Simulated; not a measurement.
# Levels of theory for the phonons of AgO (F-43m)

Which level is worth its cost for the vibrations of AgO (F-43m)?

Program: an electronic-structure code. Level of theory: DFT PBEsol, scalar-relativistic, plane waves, PAW, in the first sound run; inputs show where later runs differ. Results are calculated unless marked as measured.

This is a report of a sequence of runs, with most program output left out.

**1. Starting point**

It takes space group F-43m (No. 216, cubic). Conventional cell: a = 4.816 Å, b = 4.816 Å, c = 4.816 Å, α = 90.00°, β = 90.00°, γ = 90.00°. Nearest to Ag lie 4 O at 2.09 Å. O has 4 Ag at 2.09 Å nearest. Farther neighbours and most contacts between anions are not listed.

**2. Coarse relaxation**

The start is far from rest, so a relaxation with loose tolerances brings it close first.

Contents of input.yaml:

```yaml
crystal:
  lattice:
    - [0.0, 2.408, 2.408]
    - [2.408, 0.0, 2.408]
    - [2.408, 2.408, 0.0]
  atoms:
    - { symbol: Ag, position: [0.0, 0.0, 0.0] }
    - { symbol: O, position: [0.25, 0.25, 0.25] }
kpoints:
  mp_grid: { grid: [8, 8, 8] }
hamiltonian:
  xc: pbesol
scf:
  occupations: { method: gaussian, width: 0.1 }
output:
  forces: true
  stress: true
  eigenvalues: true
relax:
  adjacent_minimum: "off"
  f_tol: 0.05
  max_steps: 80
  cell: { stress_tol: 0.5 }
```

Run with:

```sh
dft run input.yaml --threads 4 --pin off --max-ram 7168MiB --backend cpu --events-out ev --progress --plain --runs-dir out
```

It took 2.6 s on 4 threads of Arm Neoverse V2, shared host; peak memory 0.3 GiB; 8.6 s of CPU time.

This run has no spin polarisation although its electron count is odd.

Step by step:

| step | energy less that of the first step (eV) | largest force component (eV/Å) | pressure (GPa) | volume (Å³) |
| --- | --- | --- | --- | --- |
| 1 | 0.0000 | 0.0000 | 10.92 | 27.93 |
| 2 | -0.0630 | 0.0000 | 2.02 | 29.68 |
| 3 | -0.0648 | 0.0000 | 0.24 | 30.11 |
| 4* | -0.0741 | 0.0000 | 0.70 | 30.11 |
| 5 | -0.0740 | 0.0000 | 0.04 | 30.29 |
| 6* | -0.0745 | 0.0000 | 0.05 | 30.29 |

Relaxation steps marked * repeat the geometry before them on a plane-wave basis chosen anew for their cell, so energy and pressure can jump there.

Forces are held to the 24 operations that the run works with; a distortion that breaks them can't arise in this run.

| conventional cell, symmetrised | before | after | change |
| --- | --- | --- | --- |
| a (Å) | 4.816 | 4.948 | +2.7 % |
| b (Å) | 4.816 | 4.948 | +2.7 % |
| c (Å) | 4.816 | 4.948 | +2.7 % |
| volume (Å³/atom) | 13.96 | 15.14 | +8.5 % |

Final coordinates:

```xyz
2
Lattice="0.0000 2.4741 2.4741 2.4741 0.0000 2.4741 2.4741 2.4741 0.0000" Properties=species:S:1:pos:R:3 pbc="T T T"
Ag    0.0000    0.0000    0.0000
O     1.2370    1.2370    1.2370
```

Numbers from this step:

```yaml
pressure: 0.04957 GPa
volume_per_atom: 15.14 Å³
gap_on_the_k_mesh: 0 eV
```

In this step the volume went from 13.96 to 15.14 Å³/atom.

**3. Relaxation**

The cell and atoms are relaxed, since residual forces and stress would shift the frequencies.

Contents of input.yaml:

```yaml
crystal:
  lattice:
    - [0.0, 2.4740968979, 2.4740968979]
    - [2.4740968979, 0.0, 2.4740968979]
    - [2.4740968979, 2.4740968979, 0.0]
  atoms:
    - { symbol: Ag, position: [0.0, 0.0, 0.0] }
    - { symbol: O, position: [0.25, 0.25, 0.25] }
kpoints:
  mp_grid: { grid: [12, 12, 12] }
hamiltonian:
  xc: pbesol
scf:
  occupations: { method: gaussian, width: 0.1 }
output:
  forces: true
  stress: true
  eigenvalues: true
  write_density: true
  write_potential: true
  elf: true
  volumetric_format: npy
relax:
  adjacent_minimum: "off"
  f_tol: 0.005
  max_steps: 80
  cell: { stress_tol: 0.05 }
```

Run time: 3 s. Hardware: 4 threads; peak memory 0.34 GiB.

Little changed from the start: no atom moved by 0.005 Å and no cell edge by 0.1 %.

This step gave:

```
pressure        : 0.01893 GPa
volume per atom : 15.15 Å³
```

Valence density in the ac plane of a cell with a along [110], b along [-110] and c along [001] of the cube at fractional y = 0.500, with atoms of Ag and O within 0.2 Å of it. It is the smooth field of the valence electrons, not physical close to the nuclei.

Ten steps, logarithmic in the rise over the least value, from '0' (0 e/Å³) to '9' (19 e/Å³), each cell a mean:
```
0000000000000000000
0000000000000000000
0000000000000000000
0001221000001222100
0024664200013565310
0137997310025898520
1147997411126998621
3336886333324787423
6533443356643454346
7631111367742111247
6520001256631000146
3210000123320000023
1100000011100000001
```
Columns run along a (7.0 Å), rows up along c (4.9 Å), edges of the conventional cell, whose origin can differ from the input's. Atoms in or near the plane, at fractional coordinates: Ag at (0.75, 0.50), Ag at (0.25, 0.50), O at (0.50, 0.25), O at (0.00, 0.25).

ELF in the ac plane of a cell with a along [110], b along [-110] and c along [001] of the cube at fractional y = 0.500, with atoms of Ag and O within 0.2 Å of it. It is the smooth field of the valence electrons, not physical close to the nuclei.

Values, 7 rows by 16 columns, each cell a mean:
```
0.07 0.05 0.03 0.02 0.02 0.02 0.04 0.06 0.07 0.05 0.03 0.02 0.02 0.02 0.04 0.06
0.04 0.06 0.09 0.13 0.13 0.11 0.07 0.05 0.04 0.06 0.09 0.13 0.13 0.11 0.07 0.05
0.06 0.15 0.30 0.48 0.52 0.37 0.20 0.09 0.06 0.15 0.30 0.48 0.52 0.37 0.20 0.09
0.29 0.19 0.40 0.68 0.75 0.52 0.23 0.24 0.29 0.19 0.40 0.68 0.75 0.52 0.23 0.24
0.71 0.60 0.25 0.36 0.41 0.25 0.44 0.72 0.71 0.60 0.25 0.36 0.41 0.25 0.44 0.72
0.65 0.74 0.36 0.10 0.09 0.20 0.65 0.72 0.65 0.74 0.36 0.10 0.09 0.20 0.65 0.72
0.47 0.33 0.12 0.03 0.02 0.07 0.25 0.44 0.47 0.33 0.12 0.03 0.02 0.07 0.25 0.44
```
Columns run along a (7.0 Å), rows up along c (4.9 Å), edges of the conventional cell, whose origin can differ from the input's. Atoms in or near the plane, at fractional coordinates: Ag at (0.75, 0.50), Ag at (0.25, 0.50), O at (0.50, 0.25), O at (0.00, 0.25).

Electrostatic potential energy in the ac plane of a cell with a along [110], b along [-110] and c along [001] of the cube at fractional y = 0.500, with atoms of Ag and O within 0.2 Å of it. With pseudopotentials it is smooth inside the atoms' cores, unlike the true potential.

Ten even steps from '0' (-34 eV) to '9' (15 eV), each cell a mean:
```
9999999999999999999
9999999999999999999
9999999999999999999
9998778999999878999
9985335899997434799
9962002699984101489
9962002699983001489
7873113787885212588
1487557841278656872
0289889810059989950
1499999941279999972
7999999997899999998
9999999999999999999
```
Columns run along a (7.0 Å; values clipped at the 3rd and 97th percentile), rows up along c (4.9 Å), edges of the conventional cell, whose origin can differ from the input's. Atoms in or near the plane, at fractional coordinates: Ag at (0.75, 0.50), Ag at (0.25, 0.50), O at (0.50, 0.25), O at (0.00, 0.25).

In this step the volume went from 15.14 to 15.15 Å³/atom.

**4. Relaxing to small forces for the phonons**

Phonons need a cell at rest on their own settings, so the relaxation is repeated with tight tolerances on forces and stress on the k mesh and occupations of the first response run.

input.yaml, the sections that differ from step 3:

```yaml
crystal:
  lattice:
    - [0.0, 2.4746170094, 2.4746170094]
    - [2.4746170094, 0.0, 2.4746170094]
    - [2.4746170094, 2.4746170094, 0.0]
  atoms:
    - { symbol: Ag, position: [0.0, 0.0, 0.0] }
    - { symbol: O, position: [0.25, 0.25, 0.25] }
scf:
  occupations: { method: methfessel_paxton, width: 0.15 }
relax:
  adjacent_minimum: "off"
  f_tol: 0.001
  max_steps: 60
  cell: { stress_tol: 0.01 }
# kpoints, hamiltonian, output: as in step 3
```

Elapsed: 2.8 s, on 4 threads; peak memory 0.34 GiB.

Little changed from the start: no atom moved by 0.005 Å and no cell edge by 0.1 %.

This step gave:

| Item | Value |
| --- | --- |
| pressure | -0.004447 GPa |

Valence density in the ac plane of a cell with a along [110], b along [-110] and c along [001] of the cube at fractional y = 0.500, with atoms of Ag and O within 0.2 Å of it. It is the smooth field of the valence electrons, not physical close to the nuclei.

Values in e/Å³, 7 rows by 16 columns, each cell a mean:
```
 0  0  0  0  0  0  0  0  0  0  0  0  0  0  0  0
 0  0  0  0  0  0  0  0  0  0  0  0  0  0  0  0
 0  0  1  4  6  2  0  0  0  0  1  4  6  2  0  0
 0  0  3 13 16  6  1  0  0  0  3 13 16  6  1  0
 3  1  1  2  3  1  1  3  3  1  1  2  3  1  1  3
 5  2  0  0  0  0  1  4  5  2  0  0  0  0  1  4
 0  0  0  0  0  0  0  0  0  0  0  0  0  0  0  0
```
Columns run along a (7.0 Å), rows up along c (4.9 Å), edges of the conventional cell, whose origin can differ from the input's. Atoms in or near the plane, at fractional coordinates: Ag at (0.75, 0.50), Ag at (0.25, 0.50), O at (0.50, 0.25), O at (0.00, 0.25).

Electrostatic potential energy in the ac plane of a cell with a along [110], b along [-110] and c along [001] of the cube at fractional y = 0.500, with atoms of Ag and O within 0.2 Å of it. With pseudopotentials it is smooth inside the atoms' cores, unlike the true potential.

Values in eV, 7 rows by 16 columns, each cell a mean:
```
 14  14  14  15  15  15  14  14  14  14  14  15  15  15  14  14
 14  14  13  11  10  12  13  14  14  14  13  11  10  12  13  14
 13  11  -1 -15 -18  -7   8  13  13  11  -1 -15 -18  -7   8  13
 13   8 -13 -29 -32 -21   2  12  13   8 -13 -29 -32 -21   2  12
-19  -1   4  -8 -10  -1   5 -14 -19  -1   4  -8 -10  -1   5 -14
-28  -6  13  13  13  13   5 -24 -28  -6  13  13  13  13   5 -24
 10  13  15  15  15  15  14  11  10  13  15  15  15  15  14  11
```
Columns run along a (7.0 Å; values clipped at the 3rd and 97th percentile), rows up along c (4.9 Å), edges of the conventional cell, whose origin can differ from the input's. Atoms in or near the plane, at fractional coordinates: Ag at (0.75, 0.50), Ag at (0.25, 0.50), O at (0.50, 0.25), O at (0.00, 0.25).

ELF in the ac plane of a cell with a along [110], b along [-110] and c along [001] of the cube at fractional y = 0.500, with atoms of Ag and O within 0.2 Å of it. It is the smooth field of the valence electrons, not physical close to the nuclei.

Ten even steps from '_' (0.01) to '@' (0.80), each cell a mean:
```
______________________________________
______________________________________
________..__________________..________
____..::::::::..______....::::::....__
__..::==****==::..____::--++**++--..__
__..--**%%%%**--..__..::++##%%##==::..
--..--##@@@@**--..--::::++%%@@%%++::::
%%++::++####++::++%%##----**##**----##
@@@@==::====::==@@@@@@##::--==--::##@@
**@@##::....::##@@++##@@==......==@@##
%%@@**::____::##@@%%@@%%==..__..==%%@@
%%##==..____..==##%%%%++::______::++%%
--::..________..::----..__________..--
```
Columns run along a (7.0 Å), rows up along c (4.9 Å), edges of the conventional cell, whose origin can differ from the input's. Atoms in or near the plane, at fractional coordinates: Ag at (0.75, 0.50), Ag at (0.25, 0.50), O at (0.50, 0.25), O at (0.00, 0.25).

The forces vanish by symmetry and the pressure is -0.004 GPa, within the tolerances set. The cell now holds 15.15 Å³/atom.

**5. Phonons at this level, cutoff 420 eV, level PBEsol, PAW**

Phonons at the base level, against which the other rungs are read.

Contents of input.yaml:

```yaml
crystal:
  lattice:
    - [0.0, 2.4744964041, 2.4744964041]
    - [2.4744964041, 0.0, 2.4744964041]
    - [2.4744964041, 2.4744964041, 0.0]
  atoms:
    - { symbol: Ag, position: [0.0, 0.0, 0.0] }
    - { symbol: O, position: [0.25, 0.25, 0.25] }
kpoints:
  mp_grid: { grid: [12, 12, 12] }
hamiltonian:
  xc: pbesol
scf:
  occupations: { method: methfessel_paxton, width: 0.15 }
output:
  eigenvalues: true
phonons:
  method: dfpt
  qmesh: [2, 2, 2]
  temperatures: { t_max: 1000, t_step: 50 }
  qpath:
    path:
      - [[0.0, 0.0, 0.0], [-0.5, -0.5, 0.0], [-0.375, -0.375, 0.25]]
      - [[-0.375, 0.0, 0.375], [0.0, 0.0, 0.0], [0.0, 0.0, 0.5], [-0.5, -0.25, 0.25], [-0.5, -0.5, 0.0]]
    npoints: 10
```

Elapsed: 28 s, on 4 threads; peak memory 0.83 GiB; 1.8 min of CPU time.

Numbers from this step:

```
sum-rule residual before enforcement                    : 1.95e-5 eV/Å²
lowest frequency on the path                            : -66.22 cm⁻¹
point group                                             : -43m
highest frequency on the path or at a solved wavevector : 373.5 cm⁻¹
highest optical mode at the zone centre (no LO-TO term) : 195.2 cm⁻¹
lowest optical zone-centre mode                         : 195.2 cm⁻¹
lowest mode on the q mesh (acoustic modes at Γ apart)   : -57.16 cm⁻¹
```

Patterns of degenerate modes are one choice out of their space. The modes at Γ (shares of kinetic energy by element, %):

| mode | frequency (cm⁻¹) | symmetry | Ag % | O % |
| --- | --- | --- | --- | --- |
| 1 | 0.0 | acoustic | 87 | 13 |
| 2 | 0.0 | acoustic | 87 | 13 |
| 3 | 0.0 | acoustic | 87 | 13 |
| 4 | 195.2 | T2 | 13 | 87 |
| 5 | 195.2 | T2 | 13 | 87 |
| 6 | 195.2 | T2 | 13 | 87 |

Displacements in mode 6 (195.2 cm⁻¹), the largest set to 1:
```
Ag1  0.03  0.08 -0.15
O2  -0.23 -0.52  1.00
```

Interpolated from a 2×2×2 q mesh, rough between the solved points. Phonon branches along the path, in cm⁻¹:

| point | branch 1 | branch 2 | branch 3 | branch 4 | branch 5 | branch 6 |
| --- | --- | --- | --- | --- | --- | --- |
| Γ | 0 | 0 | 0 | 195 | 195 | 195 |
| halfway | -44 | -44 | 104 | 230 | 290 | 290 |
| X | -57 | -57 | 147 | 227 | 337 | 337 |
| halfway | -57 | -45 | 142 | 242 | 333 | 340 |
| U | -55 | 32 | 131 | 274 | 321 | 348 |
| jump to K | -55 | 32 | 131 | 274 | 321 | 348 |
| halfway | -40 | 26 | 94 | 250 | 292 | 308 |
| Γ | 0 | 0 | 0 | 195 | 195 | 195 |
| halfway | -34 | -34 | 88 | 249 | 249 | 300 |
| L | -39 | -39 | 132 | 291 | 291 | 374 |
| halfway | -52 | 47 | 123 | 294 | 303 | 357 |
| W | -66 | 67 | 124 | 291 | 312 | 348 |
| halfway | -63 | 5 | 138 | 254 | 330 | 342 |
| X | -57 | -57 | 147 | 227 | 337 | 337 |

Acoustic zeros apart, the lowest mode solved is imaginary, 57.2i cm⁻¹, so the energy falls along it.

**6. Relaxation at the next level, cutoff 420 eV, level LDA, PAW**

LDA is the simplest rung. It overbinds, so a smaller cell is to be expected. The cell is relaxed at this level first, starting from the base cell; the level goes from PBEsol, PAW to LDA, PAW.

This step: DFT LDA, scalar-relativistic, plane waves, PAW.

input.yaml, the sections that differ from step 5:

```yaml
hamiltonian:
  xc: lda
output:
  forces: true
  stress: true
  eigenvalues: true
relax:
  adjacent_minimum: "off"
  f_tol: 0.001
  max_steps: 60
  cell: { stress_tol: 0.01 }
# crystal, kpoints, scf: as in step 5
# phonons: removed
```

It took 6.1 s on 4 threads; peak memory 0.33 GiB.

Relaxation path:

| step | energy less that of the first step (eV) | largest force component (eV/Å) | pressure (GPa) | volume (Å³) |
| --- | --- | --- | --- | --- |
| 1 | 0.0000 | 0.0000 | -4.63 | 30.30 |
| 2 | -0.0208 | 0.0000 | -0.74 | 29.30 |
| 3 | -0.0218 | 0.0000 | 0.06 | 29.12 |
| 4 | -0.0218 | 0.0000 | 0.00 | 29.13 |
| 5* | -0.0183 | 0.0000 | -0.19 | 29.13 |
| 6 | -0.0184 | 0.0000 | 0.00 | 29.09 |
| 7* | -0.0183 | 0.0000 | -0.01 | 29.09 |

Relaxation steps marked * repeat the geometry before them on a plane-wave basis chosen anew for their cell, so energy and pressure can jump there.

Forces are held to the 24 operations that the run works with; a distortion that breaks them can't arise in this run.

| conventional cell, symmetrised | before | after | change |
| --- | --- | --- | --- |
| a (Å) | 4.949 | 4.882 | -1.4 % |
| b (Å) | 4.949 | 4.882 | -1.4 % |
| c (Å) | 4.949 | 4.882 | -1.4 % |
| volume (Å³/atom) | 15.15 | 14.55 | -4.0 % |

Final coordinates:

```xyz
2
Lattice="0.0000 2.4410 2.4410 2.4410 0.0000 2.4410 2.4410 2.4410 0.0000" Properties=species:S:1:pos:R:3 pbc="T T T"
Ag    0.0000    0.0000    0.0000
O     1.2205    1.2205    1.2205
```

This step gave:

```
pressure        : -0.005689 GPa
volume per atom : 14.55 Å³
```

The volume is 14.55 Å³/atom, -4.0 % against the base level.

**7. Phonons at this level, cutoff 420 eV, level LDA, PAW**

Phonons at this level's own cell.

Contents of input.yaml:

```yaml
crystal:
  lattice:
    - [0.0, 2.4410257126, 2.4410257126]
    - [2.4410257126, 0.0, 2.4410257126]
    - [2.4410257126, 2.4410257126, 0.0]
  atoms:
    - { symbol: Ag, position: [0.0, 0.0, 0.0] }
    - { symbol: O, position: [0.25, 0.25, 0.25] }
kpoints:
  mp_grid: { grid: [12, 12, 12] }
hamiltonian:
  xc: lda
scf:
  occupations: { method: methfessel_paxton, width: 0.15 }
output:
  eigenvalues: true
phonons:
  method: dfpt
  qmesh: [2, 2, 2]
  temperatures: { t_max: 1000, t_step: 50 }
  qpath:
    path:
      - [[0.0, 0.0, 0.0], [-0.5, -0.5, 0.0], [-0.375, -0.375, 0.25]]
      - [[-0.375, 0.0, 0.375], [0.0, 0.0, 0.0], [0.0, 0.0, 0.5], [-0.5, -0.25, 0.25], [-0.5, -0.5, 0.0]]
    npoints: 10
```

It took 26 s on 4 threads; peak memory 0.79 GiB; 98 s of CPU time.

The highest optical mode at the zone centre (no LO-TO term) is 224.3 cm⁻¹, +29.1 cm⁻¹ against the base run, at a volume -4.0 % from the base. Acoustic zeros apart, the lowest mode solved is imaginary, 65.0i cm⁻¹, so the energy falls along it.

**8. Relaxation at the next level, cutoff 420 eV, level PBE, PAW**

PBE is the common GGA; it tends to give cells a little large. The cell is relaxed at this level first, starting from the base cell; the level goes from PBEsol, PAW to PBE, PAW.

This step: DFT PBE, scalar-relativistic, plane waves, PAW.

Contents of input.yaml:

```yaml
crystal:
  lattice:
    - [0.0, 2.4744964041, 2.4744964041]
    - [2.4744964041, 0.0, 2.4744964041]
    - [2.4744964041, 2.4744964041, 0.0]
  atoms:
    - { symbol: Ag, position: [0.0, 0.0, 0.0] }
    - { symbol: O, position: [0.25, 0.25, 0.25] }
kpoints:
  mp_grid: { grid: [12, 12, 12] }
hamiltonian:
  xc: pbe
scf:
  occupations: { method: methfessel_paxton, width: 0.15 }
output:
  forces: true
  stress: true
  eigenvalues: true
relax:
  adjacent_minimum: "off"
  f_tol: 0.001
  max_steps: 60
  cell: { stress_tol: 0.01 }
```

It took 7.3 s on 4 threads; peak memory 0.34 GiB.

The steps of the relaxation:

| step | energy less that of the first step (eV) | largest force component (eV/Å) | pressure (GPa) | volume (Å³) |
| --- | --- | --- | --- | --- |
| 1 | 0.0000 | 0.0000 | 6.03 | 30.30 |
| 2 | -0.0256 | 0.0000 | 1.18 | 31.64 |
| 3 | -0.0261 | 0.0000 | 0.11 | 31.98 |
| 4 | -0.0260 | 0.0000 | 0.00 | 32.02 |
| 5* | -0.0321 | 0.0000 | 0.27 | 32.02 |
| 6 | -0.0320 | 0.0000 | 0.02 | 32.11 |
| 7 | -0.0320 | 0.0000 | 0.00 | 32.11 |
| 8* | -0.0322 | 0.0000 | 0.00 | 32.11 |

Relaxation steps marked * repeat the geometry before them on a plane-wave basis chosen anew for their cell, so energy and pressure can jump there.

The run keeps the 24 symmetry operations that it works with, so distortions that break them were not tested.

| conventional cell, symmetrised | before | after | change |
| --- | --- | --- | --- |
| a (Å) | 4.949 | 5.046 | +2.0 % |
| b (Å) | 4.949 | 5.046 | +2.0 % |
| c (Å) | 4.949 | 5.046 | +2.0 % |
| volume (Å³/atom) | 15.15 | 16.06 | +6.0 % |

Final coordinates:

```xyz
2
Lattice="0.0000 2.5228 2.5228 2.5228 0.0000 2.5228 2.5228 2.5228 0.0000" Properties=species:S:1:pos:R:3 pbc="T T T"
Ag    0.0000    0.0000    0.0000
O     1.2614    1.2614    1.2614
```

The volume is 16.06 Å³/atom, +6.0 % against the base level.

The cell grew by 6.0 % in volume.

**9. Phonons at this level, cutoff 420 eV, level PBE, PAW**

Contents of input.yaml:

```yaml
crystal:
  lattice:
    - [0.0, 2.5228402806, 2.5228402806]
    - [2.5228402806, 0.0, 2.5228402806]
    - [2.5228402806, 2.5228402806, 0.0]
  atoms:
    - { symbol: Ag, position: [0.0, 0.0, 0.0] }
    - { symbol: O, position: [0.25, 0.25, 0.25] }
kpoints:
  mp_grid: { grid: [12, 12, 12] }
hamiltonian:
  xc: pbe
scf:
  occupations: { method: methfessel_paxton, width: 0.15 }
output:
  eigenvalues: true
phonons:
  method: dfpt
  qmesh: [2, 2, 2]
  temperatures: { t_max: 1000, t_step: 50 }
  qpath:
    path:
      - [[0.0, 0.0, 0.0], [-0.5, -0.5, 0.0], [-0.375, -0.375, 0.25]]
      - [[-0.375, 0.0, 0.375], [0.0, 0.0, 0.0], [0.0, 0.0, 0.5], [-0.5, -0.25, 0.25], [-0.5, -0.5, 0.0]]
    npoints: 10
```

It took 28 s on 4 threads; peak memory 0.85 GiB; 1.8 min of CPU time.

The highest optical mode at the zone centre (no LO-TO term) is 160.7 cm⁻¹, -34.5 cm⁻¹ against the base run, at a volume +6.0 % from the base. Acoustic zeros apart, the lowest mode solved is imaginary, 38.2i cm⁻¹, so the energy falls along it.

(Continued in part 2 of 2.)

[Logs are printed without paths, hosts, clocks, repeated set-up lines and the standing remarks that a program may print on its own settings, such as how far it seeks lower states.]

[Hosts, paths, dates, database ids (printed as entryN), source tags and the programs' standing remarks are cut or masked in the printed files.]
